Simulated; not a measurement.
**Predicting a coupling of RbMnF3 from a short series in isotropic strain**

How does one exchange coupling of RbMnF3 follow strain? One row of the series is withheld as a test of the fit.

Method: PBEsol with U = 4 eV on Mn d; plane-wave spin-polarised DFT, collinear, PAW, exchange couplings from one run's states; PAW set soft_1.

## 1. Starting point

It takes space group Pm-3m (No. 221, cubic). The conventional cell has a = 4.232 Å, b = 4.232 Å, c = 4.232 Å, α = 90.00°, β = 90.00°, γ = 90.00°. Rb has 12 F at 2.99 Å nearest. Nearest to Mn lie 6 F at 2.12 Å. F has 2 Mn at 2.12 Å and 4 Rb at 2.99 Å nearest. Farther neighbours and most contacts between anions are not listed.

## 2. The reference run

Input file input.yaml:

```yaml
crystal:
  lattice:
    - [8.46494428, 0.0, 0.0]
    - [4.23247214, 4.23247214, 0.0]
    - [4.23247214, 0.0, 4.23247214]
  atoms:
    - { symbol: Rb, position: [0.0, 0.0, 0.0] }
    - { symbol: Rb, position: [0.5, 0.0, 0.0] }
    - { symbol: Mn, position: [0.75, 0.5, 0.5], spin: 4.2 }
    - { symbol: Mn, position: [0.25, 0.5, 0.5], spin: -4.2 }
    - { symbol: F, position: [0.0, 0.0, 0.5] }
    - { symbol: F, position: [0.5, 0.0, 0.5] }
    - { symbol: F, position: [0.0, 0.5, 0.0] }
    - { symbol: F, position: [0.5, 0.5, 0.0] }
    - { symbol: F, position: [0.5, 0.5, 0.5] }
    - { symbol: F, position: [0.0, 0.5, 0.5] }
magnetization:
  spin_polarized: true
kpoints:
  mp_grid: { grid: [3, 6, 6] }
  band_path:
    path:
      - [0.0, 0.0, 0.0]
      - [0.0, 0.5, 0.0]
      - [0.25, 0.625, 0.25]
      - [0.75, 0.75, 0.375]
      - [0.0, 0.0, 0.0]
      - [0.5, 0.5, 0.5]
      - [0.5, 0.75, 0.25]
    npoints: 11
hamiltonian:
  xc: pbesol
  hubbard:
    sites: [{ species: Mn, l: d, u_eff: 4.0, starting_ns: occupation_matrices }]
    projectors: ortho-atomic
  pseudopotentials: { kind: paw, paw: { folder: soft_1 }, xc_functional: pbe }
scf:
  occupations: { method: fermi_dirac, width: 0.05 }
  lower_state_search: "off"
output:
  write_bands: true
  eigenstates:
    nscf_kmesh: { grid: [3, 6, 6] }
    top_band: c90
    exchange_couplings: { magnetic: [{ species: Mn }] }
checkpoint:
  read: ground.run
```

On the command line:

```sh
> dft run input.yaml --threads 4 --pin off --max-ram 8192MiB --backend cpu --events-out ev --progress --plain --runs-dir out
```

Numbers of over 12 decimals in the logs are rounded to 6 here.

What it wrote:

```text
[...]
k-point 1 ↑: bands = [... 41 lower, 3.7456, 3.7456, 5.0460, 5.0558, 9.8438, 11.2738, 11.2738, 11.2862, ... 11 higher]
  k-point 2 ↑: bands = [... 41 lower, 3.8859, 3.8859, 4.8768, 5.0474, 10.8170, 11.3045, 11.3117, 11.3117, ... 11 higher]
  k-point 9 ↓: bands = [... 41 lower, 3.8134, 3.8454, 5.0238, 5.1092, 11.2480, 11.3003, 11.3022, 11.3666, ... 11 higher]
Occupation matrices written to <dir>
[key lines of the parts left out:]
SCF converged after 13 iterations
Magnetization: 0.0000 μB (45.0000 up, 45.0000 down)
Free energy (F): -18981.480948 eV
Fermi energy:    7.358327 eV
```

Elapsed: 46 s, on 4 threads of Intel Xeon Platinum 8488C (Sapphire Rapids), shared host; peak memory 1.6 GiB; 2.9 min of CPU time.

The state is antiferromagnetic, the couplings are taken by the formula for constrained moments, and E = −Σ J_ij e_i·e_j over ordered pairs of unit vectors. The series follows the Mn–Mn pairs at 4.23 Å that are the strongest in this run. The other runs scale the cell and the atoms with it by 1 + ε, without relaxing, and converge the same order anew.

## 3. The series

| strain ε (%) | J (meV) | mean-field temperature (K) | largest moment (μB) | cheapest rotation on the mesh | gap |
| --- | --- | --- | --- | --- | --- |
| -4 | -4.182 | 192 | 4.10 | not negative | open |
| -2 | -3.056 | 139 | 4.16 | not negative | open |
| -1 | ? | ? | ? | ? | ? |
| 0 | -2.066 | 93.6 | 4.21 | not negative | open |
| +1 | -1.71 | 77.1 | 4.24 | not negative | open |
| +2 | -1.419 | 63.8 | 4.26 | not negative | open |
| +4 | -0.9406 | 41.8 | 4.31 | not negative | open |

The cheapest rotation is the lowest energy of a small turn of the moments; a negative one marks a state that is not the lowest by its couplings. Wanted: J at strain ε = -1 %.

## 4. The fit

J is a net of several terms, and no law is assured; as a first guess try a power of the distance, |J| ∝ d^(−n), a straight line of ln|J| against ln(1 + ε): ln|J| = a + b ln(1 + ε), with n = −b.

| x = ln(1 + ε) | y = ln\|J\| | x − x̄ | y − ȳ | fit |
| --- | --- | --- | --- | --- |
| -0.04082 | 1.431 | -0.0421 | 0.748 | 1.471 |
| -0.02020 | 1.117 | -0.0215 | 0.434 | 1.086 |
| 0 | 0.7256 | -0.00132 | 0.0425 | 0.7079 |
| 0.009950 | 0.5365 | 0.00863 | -0.147 | 0.5218 |
| 0.01980 | 0.3500 | 0.0185 | -0.333 | 0.3376 |
| 0.03922 | -0.06124 | 0.0379 | -0.744 | -0.02546 |

With x̄ = 0.001325 and ȳ = 0.6831, least squares gives b = Σ(x − x̄)(y − ȳ)/Σ(x − x̄)² = -18.70 and a = ȳ − b x̄ = 0.7079. At x = -0.01005 the line gives y = 0.8958, so J = -2.45 meV.

## 5. Summary of results

| Quantity | Value |
| --- | --- |
| J predicted by the fit | -2.45 meV |
| J of the withheld run | -2.60 meV |
| mean-field temperature of the withheld run | 118 K |
| largest moment of the withheld run | 4.19 μB |
| its cheapest rotation and gap | not negative, open |

In words: The fit predicts -2.45 meV, and the withheld run gave -2.60 meV: a miss of 5.8 %. The line holds the rows used within 5 % of J.

What this leaves open: Leaving out the upper third of the empty bands moves the rigid couplings by up to 7.1 % in these runs, a measure of how firm the rows are. Computed site moments are counted inside spheres whose size follows the cell. Atoms were strained with the cell and not relaxed. Temperatures are mean-field values for classical spins, which lie above the model's own transition. Against total energies, these couplings put the other orders at 7.8 meV («antiferro q=(0,1/2,1/2) +−», self-consistent 7.4), 16 meV («antiferro q=(0,0,1/2) +−», self-consistent 16) and 25 meV («ferro +», self-consistent 25) a magnetic atom above «antiferro q=(1/2,1/2,1/2) +−» (free energies at a smearing of 0.05 eV; pairs out to 10.4 Å, the last 1 Å of which moves the sums by up to 0.0025 meV; q in fractions of the reciprocal vectors of the smallest cell). The cell is a computed entry of a database, at its computed volume; whether it is the phase that this substance takes at low temperature was not checked, so the results belong to this structure alone. The program's own search for lower states was off in the run that this rests on.

[Logs and program files are shortened in this print: banners, set-up blocks, solver, clock and traceback lines can be left out without a mark of their own.]

[Logs are printed without paths, hosts, clocks, repeated set-up lines and the standing remarks that a program may print on its own settings, such as how far it seeks lower states.]

[Hosts, paths, dates, database ids (printed as entryN), source tags and the programs' standing remarks are cut or masked in the printed files.]

[Where a cell is said to come from a database of computed structures, the database is the Materials Project.]
